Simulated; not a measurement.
# Bands, cutoff and cost in G0W0 for GaGeTe (layers cut from the bulk crystal)

Aim: see how the G0W0 gap of GaGeTe (layers cut from the bulk crystal) on PBE moves with empty bands and screening cutoff, and what each rung costs.

Method: G0W0 on PBE, plane waves, PAW; PAW set soft_1.

**1. The structure**

The cell holds 6 atoms: 2 Te, 2 Ga and 2 Ge. Its edges and angles: a = 4.072 Å, b = 4.072 Å, c = 39.700 Å, α = 90.0°, β = 90.0°, γ = 120.0°. It derives from GaGeTe. Vacuum lies along c.

The structure was relaxed with PBE-D3(BJ). The runs that relaxed it are not among those shown. Spin-orbit coupling is left out unless a step names it. The Coulomb interaction is cut off across the vacuum.

**2. 111 empty bands, screening to 19.5 eV**

G0W0 replaces the xc potential by the self-energy, built once from these orbitals. Only a window of levels is corrected, while the sums run over the empty bands that the input names. This step takes PAW set soft_1 files.

input.yaml reads:

```yaml
crystal:
  lattice:
    - [4.0721207881, 0.0, 0.0]
    - [-2.0360603941, 3.5265600498, 0.0]
    - [0.0, 0.0, 39.7]
  atoms:
    - { symbol: Te, position: [0.8863649167, 0.7727298333, 0.396238935] }
    - { symbol: Ga, position: [0.21969825, 0.4393965, 0.4283536047] }
    - { symbol: Ge, position: [0.21969825, 0.4393965, 0.4898808998] }
    - { symbol: Ge, position: [0.5530315833, 0.1060631667, 0.5101191002] }
    - { symbol: Ga, position: [0.5530315833, 0.1060631667, 0.5716463953] }
    - { symbol: Te, position: [0.8863649167, 0.7727298333, 0.603761065] }
  periodic: [true, true, false]
kpoints:
  mp_grid: { grid: [6, 6, 1] }
hamiltonian:
  xc: pbe
  pseudopotentials: { kind: paw, paw: { folder: soft_1 } }
scf:
  occupations: { method: fixed }
gw:
  n_empty_bands: 111
  ecut_chi: 19.5
  qp_bands: [v2, c2]
  qp_kpoints: band_edges
  screening: { model: contour_deformation }
```

Command:

```
dft run input.yaml --threads 4 --pin off --max-ram 17510MiB --backend cpu --events-out ev --progress --plain --runs-dir out
```

Numbers of over 12 decimals in the logs are rounded to 6 here.

The log of the run:

```text
Engine: dft, aarch64-unknown-linux-gnu
Pseudopotentials: kind: paw
Pseudopotential: Te, paw, valence charge 16, recommended cutoff 420 eV (normal), soft_1/Te.paw
Pseudopotential: Ga, paw, valence charge 13, recommended cutoff 420 eV (normal), soft_1/Ga.paw
Pseudopotential: Ge, paw, valence charge 14, recommended cutoff 420 eV (normal), soft_1/Ge.paw
Functional definition: PBE
  parameter kappa = 0.804
  parameter beta = 0.066725
  exchange = pbe_x(kappa = kappa, mu = beta*pi^2/3)
  correlation = pbe_c(beta = beta)
Crystal: 6 atoms, lattice volume = 570.115 Å³
Basis set: ecut = 420 eV, 11125 PW (Γ)
Bands: 52, of which v1, the nominal top of the filled ones, is band 43 counted from 1 (42 counted from 0)
Symmetry: 12 space group operations
Space group: P-3m1 (ITA 164), of the structure as read, at distance tolerance 8.3e-5 Å
k-points: 7 of 36
Non-local potential: Te, projectors of the file, l = 0: 2, l = 1: 2, l = 2: 2, l = 3: 1
Non-local potential: Ga, projectors of the file, l = 0: 2, l = 1: 2, l = 2: 3, l = 3: 1
Non-local potential: Ge, projectors of the file, l = 0: 2, l = 1: 2, l = 2: 3, l = 3: 1
PAW form: soft (Blöchl's): semilocal exchange-correlation on the pseudo side does not see the compensation charge
PAW one-centre angular grid: Te, 590 points (default); XC on 64 Gauss nodes
PAW one-centre angular grid: Ga, 590 points (default); XC on 64 Gauss nodes
PAW one-centre angular grid: Ge, 590 points (default); XC on 64 Gauss nodes
Initial density: superposition of atomic densities (neutral atoms: chi_scale 0, normalization atom)
Initial wavefunctions: pseudopotential atomic-orbital guess
Functional: x = pbe(κ = 0.804, μ = 0.219515), c = pbe(β = 0.066725)
iter 1 solved again at ethr=2.00e-3 eV; its pass at ethr=3.10e-3 eV (dr2=1.72e0 eV) is discarded
SCF iter   1: F=—  HF=-30117.762428 eV  |F-HF|=—  |Δ(HF+E_count)|=         —  Δρ=1.60e-2  dr2=1.72e0  ethr=2.00e-3  ⟨swp⟩=1.7  Hψ=1727  notcnv=0  defer=45
preconditioner: auto → Resta (q_TF=auto, 1.991 Å⁻¹)  ε∞=1.7  [insulator: Δε(μ)=0.521 eV  Ē_g=12.679 eV  n_scr=90 (ndim 8)  ℏωp=10.5 eV  f_vac=0.693  ε∞_Penn≈1.7  vacuum switching on, ρ_ref=1.2e-2 e/Å³]
SCF iter   2: F=—  HF=-30117.628657 eV  |F-HF|=—  |Δ(HF+E_count)|=   1.34e-1  Δρ=9.09e-3  dr2=8.16e-1  ethr=2.00e-3  ⟨swp⟩=4.0  Hψ=605  notcnv=0  defer=49
SCF iter   3: F=—  HF=-30117.633361 eV  |F-HF|=—  |Δ(HF+E_count)|=   4.70e-3  Δρ=5.43e-3  dr2=7.35e-1  ethr=9.49e-4  ⟨swp⟩=3.9  Hψ=543  notcnv=0  defer=49
SCF iter   4: F=—  HF=-30117.549345 eV  |F-HF|=—  |Δ(HF+E_count)|=   8.40e-2  Δρ=1.09e-3  dr2=1.17e-2  ethr=8.55e-4  ⟨swp⟩=3.7  Hψ=482  notcnv=0  defer=49
SCF iter   5: F=—  HF=-30117.551423 eV  |F-HF|=—  |Δ(HF+E_count)|=   2.08e-3  Δρ=5.42e-4  dr2=1.33e-3  ethr=1.36e-5  ⟨swp⟩=4.0  Hψ=813  notcnv=0  defer=49
SCF iter   6: F=—  HF=-30117.552049 eV  |F-HF|=—  |Δ(HF+E_count)|=   6.26e-4  Δρ=2.29e-4  dr2=5.81e-4  ethr=1.55e-6  ⟨swp⟩=3.0  Hψ=780  notcnv=0  defer=49
SCF iter   7: F=—  HF=-30117.551842 eV  |F-HF|=—  |Δ(HF+E_count)|=   2.07e-4  Δρ=4.32e-5  dr2=1.90e-5  ethr=6.75e-7  ⟨swp⟩=3.0  Hψ=740  notcnv=0  defer=48
SCF iter   8: F=—  HF=-30117.551852 eV  |F-HF|=—  |Δ(HF+E_count)|=   9.74e-6  Δρ=1.57e-5  dr2=1.48e-6  ethr=2.21e-8  ⟨swp⟩=3.0  Hψ=757  notcnv=0  defer=47
SCF iter   9: F=—  HF=-30117.551854 eV  |F-HF|=—  |Δ(HF+E_count)|=   2.53e-6  Δρ=7.13e-6  dr2=2.86e-7  ethr=1.72e-9  ⟨swp⟩=2.9  Hψ=712  notcnv=0  defer=47
SCF iter  10: F=-30117.551854 eV  HF=-30117.551854 eV  |F-HF|=1.22e-8  |Δ(HF+E_count)|=   1.36e-7  Δρ=1.81e-6  dr2=1.91e-8  ethr=1.16e-10  ⟨swp⟩=20.0  Hψ=2104  notcnv=0
SCF 1 converged in 10 iterations: F = -30117.551854 eV  dr2 = 1.91e-8
  greatest PAW one-centre occupation: 0.998 electrons in one spin orbital (limit 2), on the Ge atom at site 3 (counted from 0), in its partial waves of l = 2
NSCF: frozen V_eff on 7 k-points
G₀W₀ screening: q 1/7
[... further progress lines ...]
SCF converged after 10 iterations
Free energy (F): -30117.551854 eV
Harris-Foulkes:  -30117.551854 eV  (|F-HF|=1.22e-8)
Internal energy: -30117.551854 eV  (E = F + TS)
E sigma→0 (E₀):  -30117.551854 eV
Fermi energy:    -5.061970 eV
--- Per-component energies (eV) ---
  E_band       = -2054.711323
  E_kinetic    = 751.903377
  E_local      = -312379.998949  (includes V_loc(G=0)·N_el)
  E_nonlocal   = 379.886004
  E_hartree    = 155911.924200
  E_xc         = -513.269010
  E_vxc        = -443.684819  (∫ρ·V_xc dr)
  E_paw        = -17350.840175  (= ΣΔE_a)
  E_vpaw       = -2186.642312  (= ΣTr[D̂ρ^β])
  E_aug_tail   = -0.000189  (compensation charges beyond the density's cutoff)
  E_ewald      = 143082.842888
  E_smearing   = -0.000000  (= −TS)
  E_closure    = 0.000000  (closes the sum)
  Σ components = -30117.551854   (vs F -30117.551854, Δ=0.00e0)
--- Band table (eV; the first three rows and the last of 7) ---
  k-point 0: bands = [... 39 lower, -5.5443, -5.0673, -5.0673, -5.0620, -4.0901, -3.4631, -2.8406, -1.7535 (-1.7535°), ... 5 higher]
  k-point 1: bands = [... 39 lower, -6.1401, -5.9666, -5.4680, -5.1204, -3.0250, -2.6040, -2.2521, -1.6847, ... 5 higher]
  k-point 2: bands = [... 39 lower, -6.7222, -6.5999, -6.0895, -5.7698, -3.5756, -3.0833, -2.6437, -2.2405, ... 5 higher]
  k-point 6: bands = [... 39 lower, -6.9808, -6.9808, -6.8847, -6.5761, -2.8604, -2.8604, -1.6132, -1.2478, ... 5 higher]
  ° read free of the cell's end (the report's vacuum.weakly_bound_levels)
--- G₀W₀: contour deformation, 6 samples at zero and on the imaginary axis and 2 off it, 36 q-points, 111 empty bands' worth ---
  eigenvalues of the whole cell's RPA ε∞ on this k-mesh (on a slab, of 1 + 4πα/V) = 1.2582, 6.9273, 6.9273; static W/v taken at q = 0 is 0.314024
  bands read: the sum over 154 bands ends inside a degenerate multiplet in 1 slot, whose members it reads at an even weight; the widest, k=6: bands 154 to 155 (counted from 1) at 1/2 each
  gw.qp_kpoints: band_edges: 6 of 7 stored k-points solved, in 1 pass; an edge of the gap read off the rows below is read off those points alone
    valence top: of the k-points left out ik 5 came nearest to being solved in a further pass, in band 43 (counted from 1, as in the quasiparticle table): it holds the edge there only if its correction is more favourable than any solved in that band by at least 1.064 eV; those differ by 0.214 eV
    conduction bottom: of the k-points left out ik 5 came nearest to being solved in a further pass, in band 44 (counted from 1, as in the quasiparticle table): it holds the edge there only if its correction is more favourable than any solved in that band by at least 0.645 eV; those differ by 0.630 eV
  `?` marks the rows in doubt; gw_qp.tsv's column doubts and the gw_qp event give each row's grounds
    ik  band        ε_KS         Σx   Σc(E_QP)       V_xc       Z   E_QP_lin       E_QP  E_QP is
     0    42     -5.0673   -15.3832     1.5687   -14.0919  0.7357    -4.7934    -4.7900  root
     0    43     -5.0620   -14.4172     1.4222   -13.1803  0.7349    -4.8782    -4.8766  root
     0    44     -4.0901   -10.6597    -2.3849   -14.0943  0.7435    -3.1489    -3.0405  root ?
     0    45     -3.4631    -9.8495    -2.8988   -13.6148  0.7452    -2.4673    -2.5966  root ?
     1    42     -5.4680   -15.4120     1.7047   -13.9344  0.7312    -5.2434    -5.2410  root
     1    43     -5.1204   -14.8140     1.5785   -13.4370  0.7330    -4.9208    -4.9189  root
     1    44     -3.0250    -9.6660    -2.8834   -13.3836  0.7389    -2.0851    -2.1907  root ?
     1    45     -2.6040    -8.9939    -3.0756   -12.8509  0.7337    -1.7454    -1.8226  root
     2    42     -6.0895   -15.4220     1.9573   -13.6194  0.7233    -5.9360    -5.9348  root
     2    43     -5.7698   -14.8501     1.8080   -13.1702  0.7235    -5.6426    -5.6418  root
     2    44     -3.5756    -9.1863    -2.7553   -12.7042  0.7409    -2.7424    -2.8129  root
     2    45     -3.0833    -8.0851    -3.0033   -11.6816  0.7396    -2.4596    -2.4900  root
     3    42     -6.3426   -15.4320     2.0632   -13.4981  0.7202    -6.2141    -6.2132  root
     3    43     -6.0624   -14.9465     1.9619   -13.0880  0.7182    -5.9597    -5.9590  root
     3    44     -3.6739    -9.6072    -2.6630   -13.0347  0.7410    -2.8385    -2.9094  root
     3    45     -3.2837    -8.1771    -2.8817   -11.6822  0.7384    -2.6276    -2.6603  root
     4    42     -6.4485   -15.0225     2.1996   -12.8187  0.7195    -6.4527    -6.4527  root
     4    43     -5.4008   -15.0904     1.7269   -13.5551  0.7294    -5.2108    -5.2091  root
     4    44     -2.6835    -9.9744    -2.5161   -13.7976  0.7321    -1.6843    -1.3763  root ?
     4    45     -2.0030    -7.8580    -3.2005   -11.6884  0.7317    -1.3339    -1.3732  root
     6    42     -6.8847   -15.1098     2.4506   -12.5814  0.6862    -6.9630    -6.9625  root
     6    43     -6.5761   -15.3623     2.3743   -12.9753  0.7014    -6.5888    -6.5888  root
     6    44     -2.8604    -8.1433    -3.0513   -11.8717  0.7364    -2.1370    -2.1833  root
     6    45     -2.8604    -8.1433    -3.0513   -11.8717  0.7364    -2.1370    -2.1833  root
```

The job ended after 73 s (4 threads of Arm Neoverse V1, shared host; peak memory 1.5 GiB; 4.7 min of CPU time).

Numbers from this step:

| Property | Result |
| --- | --- |
| bands summed | 154 |
| plane waves in the screening matrix | 131 |
| q-points in the mesh | 36 |
| G0W0 gap on the mesh | 1.749 eV |
| k of the valence top | 0, 0, 0 |
| k of the conduction bottom | 0, 0, 0 |
| starting gap on the mesh | 0.9718 eV |
| Z at the valence top | 0.7357 |
| Z at the conduction bottom | 0.7435 |
| least direct G0W0 gap on the computed points | 1.749 eV |

The gap on the mesh goes from 0.97 eV to 1.75 eV, a correction of +0.78 eV. The program marks an edge row as in doubt. Between the two edge states, bare exchange in place of the xc potential would open the gap by 4.73 eV, and correlation takes back 3.95 eV.

**3. 315 empty bands, screening to 39 eV**

Another rung: the empty bands reach about as high as the screening cutoff, so the two stay in balance.

Changes to input.yaml since step 2:

```diff
@@ -21,4 +21,4 @@
 gw:
-  n_empty_bands: 111
-  ecut_chi: 19.5
+  n_empty_bands: 315
+  ecut_chi: 39.0
   qp_bands: [v2, c2]
```

The log of the run:

```text
[...]
Crystal: 6 atoms, lattice volume = 570.115 Å³
Basis set: ecut = 420 eV, 11125 PW (Γ)
Bands: 52, of which v1, the nominal top of the filled ones, is band 43 counted from 1 (42 counted from 0)
[... 1 set-up line as in the run before ...]
[...]
k-points: 7 of 36
[...]
SCF iter  10: F=-30117.551854 eV  HF=-30117.551854 eV  |F-HF|=1.22e-8  |Δ(HF+E_count)|=   1.36e-7  Δρ=1.81e-6  dr2=1.91e-8  ethr=1.16e-10  ⟨swp⟩=20.0  Hψ=2104  notcnv=0
SCF 1 converged in 10 iterations: F = -30117.551854 eV  dr2 = 1.91e-8
[...]
NSCF: frozen V_eff on 7 k-points
G₀W₀ screening: q 1/7
[... further progress lines ...]
SCF converged after 10 iterations
Free energy (F): -30117.551854 eV
[...]
Internal energy: -30117.551854 eV  (E = F + TS)
E sigma→0 (E₀):  -30117.551854 eV
Fermi energy:    -5.061970 eV
[...]
--- Band table (eV; the first three rows and the last of 7) ---
  k-point 0: bands = [... 39 lower, -5.5443, -5.0673, -5.0673, -5.0620, -4.0901, -3.4631, -2.8406, -1.7535 (-1.7535°), ... 5 higher]
  k-point 1: bands = [... 39 lower, -6.1401, -5.9666, -5.4680, -5.1204, -3.0250, -2.6040, -2.2521, -1.6847, ... 5 higher]
  k-point 2: bands = [... 39 lower, -6.7222, -6.5999, -6.0895, -5.7698, -3.5756, -3.0833, -2.6437, -2.2405, ... 5 higher]
  k-point 6: bands = [... 39 lower, -6.9808, -6.9808, -6.8847, -6.5761, -2.8604, -2.8604, -1.6132, -1.2478, ... 5 higher]
  ° read free of the cell's end (the report's vacuum.weakly_bound_levels)
[...]
0    42     -5.0673   -15.3832     1.2375   -14.0919  0.7275    -5.1213    -5.1211  root
     0    43     -5.0620   -14.4172     1.1420   -13.1803  0.7274    -5.1573    -5.1568  root
     0    44     -4.0901   -10.6597    -2.7957   -14.0943  0.7345    -3.4132    -3.4513  root
     0    45     -3.4631    -9.8495    -3.1122   -13.6148  0.7378    -2.7706    -2.8100  root
     1    42     -5.4680   -15.4120     1.3896   -13.9344  0.7235    -5.5564    -5.5561  root
     1    43     -5.1204   -14.8140     1.2739   -13.4370  0.7252    -5.2240    -5.2234  root
     1    44     -3.0250    -9.6660    -3.1098   -13.3836  0.7311    -2.3849    -2.4172  root
     1    45     -2.6040    -8.9939    -3.3303   -12.8509  0.7264    -2.0526    -2.0773  root
[...]
6    42     -6.8847   -15.1098     2.2171   -12.5814  0.6820    -7.2015    -7.1959  root
     6    43     -6.5761   -15.3623     2.1213   -12.9753  0.6966    -6.8468    -6.8417  root
     6    44     -2.8604    -8.1433    -3.2812   -11.8717  0.7307    -2.3987    -2.4132  root
     6    45     -2.8604    -8.1433    -3.2812   -11.8717  0.7307    -2.3987    -2.4132  root
```

It took 3.2 min on 4 threads; peak memory 3 GiB.

Numbers from this step:

| Quantity | Value |
| --- | --- |
| bands summed | 358 |
| plane waves in the screening matrix | 305 |
| q-points in the mesh | 36 |
| G0W0 gap on the mesh | 1.670 eV |
| k of the valence top | 0, 0, 0 |
| k of the conduction bottom | 0, 0, 0 |
| starting gap on the mesh | 0.9718 eV |
| Z at the valence top | 0.7275 |
| Z at the conduction bottom | 0.7345 |
| least direct G0W0 gap on the computed points | 1.670 eV |

Against the run with 6×6×1 mesh, 111 empty bands, screening to 19.5 eV, PAW set soft_1 files, the gap moves by −0.08 eV.

**4. 678 empty bands, screening to 65 eV**

Changes to input.yaml since step 3:

```diff
@@ -20,5 +20,6 @@
   occupations: { method: fixed }
+  convergence: { dr2_threshold: 1.0e-10 }
 gw:
-  n_empty_bands: 315
-  ecut_chi: 39.0
+  n_empty_bands: 678
+  ecut_chi: 65.0
   qp_bands: [v2, c2]
```

The log of the run:

```text
[...]
Crystal: 6 atoms, lattice volume = 570.115 Å³
Basis set: ecut = 420 eV, 11125 PW (Γ)
Bands: 52, of which v1, the nominal top of the filled ones, is band 43 counted from 1 (42 counted from 0)
[... 1 set-up line as in the run before ...]
[...]
k-points: 7 of 36
[...]
1    45     -2.6040    -8.9938    -3.5293   -12.8508  0.7243    -2.2692    -2.2763  root
[...]
6    42     -6.8847   -15.1098     2.0237   -12.5814  0.6794    -7.4106    -7.3893  root
     6    43     -6.5762   -15.3623     1.9059   -12.9753  0.6937    -7.0769    -7.0572  root
     6    44     -2.8604    -8.1433    -3.4545   -11.8717  0.7293    -2.5816    -2.5865  root
     6    45     -2.8604    -8.1433    -3.4545   -11.8717  0.7293    -2.5816    -2.5865  root
[key lines of the parts left out:]
SCF converged after 13 iterations
Free energy (F): -30117.551854 eV
Fermi energy:    -5.061956 eV
```

The job ended after 12 min (4 threads; peak memory 6.4 GiB; 46 min of CPU time).

Numbers from this step:

```
bands summed                                 : 721
plane waves in the screening matrix          : 707
G0W0 gap on the mesh                         : 1.727 eV
k of the valence top                         : 0, 0, 0
k of the conduction bottom                   : 0, 0, 0
starting gap on the mesh                     : 0.9719 eV
least direct G0W0 gap on the computed points : 1.727 eV
```

Against the run with 6×6×1 mesh, 315 empty bands, screening to 39 eV, PAW set soft_1 files, the gap moves by +0.06 eV.

**5. Changing the k mesh: 3×3×1 mesh, 315 empty bands, screening to 39 eV, PAW set soft_1 files**

A second mesh at equal bands and cutoff isolates the sampling error. Bands and cutoff differ from the step before, so it is read against an earlier run that matches them.

Changes to input.yaml since step 4:

```diff
@@ -14,3 +14,3 @@
 kpoints:
-  mp_grid: { grid: [6, 6, 1] }
+  mp_grid: { grid: [3, 3, 1] }
 hamiltonian:
@@ -20,6 +20,5 @@
   occupations: { method: fixed }
-  convergence: { dr2_threshold: 1.0e-10 }
 gw:
-  n_empty_bands: 678
-  ecut_chi: 65.0
+  n_empty_bands: 315
+  ecut_chi: 39.0
   qp_bands: [v2, c2]
```

The log of the run:

```text
[...]
Crystal: 6 atoms, lattice volume = 570.115 Å³
Basis set: ecut = 420 eV, 11125 PW (Γ)
Bands: 52, of which v1, the nominal top of the filled ones, is band 43 counted from 1 (42 counted from 0)
[... 1 set-up line as in the run before ...]
[...]
k-points: 3 of 9
[...]
0    44     -4.0313   -10.0773    -3.4903   -14.0617  0.7167    -3.5190    -3.5372  root
     0    45     -3.4133    -9.6516    -3.5315   -13.5872  0.7166    -2.9984    -3.0092  root
     1    42     -6.0100   -15.7288     2.1145   -13.6222  0.7005    -6.0021    -6.0021  root
     1    43     -5.7085   -14.5375     1.5522   -13.1492  0.7110    -5.5459    -5.5446  root
     1    44     -3.5181    -9.1679    -3.2271   -12.6633  0.7215    -3.2457    -3.2497  root
     1    45     -3.0121    -7.8361    -3.6376   -11.6572  0.7164    -2.8269    -2.8286  root
[key lines of the parts left out:]
SCF converged after 10 iterations
Free energy (F): -30116.757717 eV
Fermi energy:    -4.984142 eV
```

It took 41 s on 4 threads; peak memory 2.2 GiB; 2.6 min of CPU time.

Numbers from this step:

```
bands summed                                 : 358
plane waves in the screening matrix          : 305
G0W0 gap on the mesh                         : 1.376 eV
k of the valence top                         : 0, 0, 0
k of the conduction bottom                   : 0, 0, 0
starting gap on the mesh                     : 0.9529 eV
least direct G0W0 gap on the computed points : 1.376 eV
```

Against the run with 6×6×1 mesh, 315 empty bands, screening to 39 eV, PAW set soft_1 files, the gap moves by −0.29 eV.

**6. Convergence and cost**

Times are wall times on 4 threads of Arm Neoverse V1, shared host, good to a factor of about two.

| mesh | files | frequency | bands summed | cutoff (eV) | start (eV) | G0W0 (eV) | time | host memory (GiB) |
| --- | --- | --- | --- | --- | --- | --- | --- | --- |
| 6×6×1 | PAW set soft_1 | contour deformation | 154 | 19.5 | 0.972 | 1.749 | 73 s | 1.5 |
| 6×6×1 | PAW set soft_1 | contour deformation | 358 | 39 | 0.972 | 1.670 | 3.2 min | 3.0 |
| 6×6×1 | PAW set soft_1 | contour deformation | 721 | 65 | 0.972 | 1.727 | 12 min | 6.4 |
| 3×3×1 | PAW set soft_1 | contour deformation | 358 | 39 | 0.953 | 1.376 | 41 s | 2.2 |

The parts of the quasiparticle energy at the two band edges (eV; QP = start + Σx + Σc − Vxc):

| run | edge | start | Σx | Σc | Vxc | Z | QP |
| --- | --- | --- | --- | --- | --- | --- | --- |
| 154 bands | valence top | -5.07 | -15.38 | 1.57 | -14.09 | 0.74 | -4.79 |
| 154 bands | conduction bottom | -4.09 | -10.66 | -2.38 | -14.09 | 0.74 | -3.04 |
| 358 bands | valence top | -5.07 | -15.38 | 1.24 | -14.09 | 0.73 | -5.12 |
| 358 bands | conduction bottom | -4.09 | -10.66 | -2.80 | -14.09 | 0.73 | -3.45 |
| 721 bands | valence top | -5.07 | -15.38 | 0.96 | -14.09 | 0.72 | -5.40 |
| 721 bands | conduction bottom | -4.09 | -10.66 | -3.01 | -14.09 | 0.73 | -3.67 |

**7. What came out**

| Item | Value |
| --- | --- |
| 154 bands, 19.5 eV | 1.749 eV |
| 358 bands, 39 eV | 1.670 eV |
| 721 bands, 65 eV | 1.727 eV |
| mesh and start | 6×6×1, PBE |

In words: From 154 to 721 bands the gap moves by −0.02 eV while the time grows 9.6-fold. Σc changes by −0.61 eV at the valence top and −0.63 eV at the conduction bottom, so the levels themselves move more than the gap between them. The gap turns back along the series, so no limit is drawn from it. On the 3×3×1 mesh in place of 6×6×1 the gap differs by −0.29 eV, of which −0.02 eV is already in the start. The 6×6×1 mesh misses a band edge: over a band path and its finer mesh (run apart) the PBE gap is 0.91 eV, so the G0W0 gap over the zone may lie about 0.06 eV below its value on the mesh. The mesh in the plane is coarse for a sheet; gap and any exciton binding can still move on denser ones. The many-body steps are scalar-relativistic: spin-orbit coupling is not in them.

[Paths, hosts, dates, memory and timing lines, banners, echoed tables and standing remarks are left out of the program output.]

[Logs are printed without paths, hosts, clocks, repeated set-up lines and the standing remarks that a program may print on its own settings, such as how far it seeks lower states.]

[Runs of the session that timed out or met a known fault of the program may be left out.]

[Cells called generated may have been cut or substituted from an entry of the Crystallography Open Database or the Materials Project.]

[Hosts, paths, dates, database ids (printed as entryN), source tags and the programs' standing remarks are cut or masked in the printed files.]
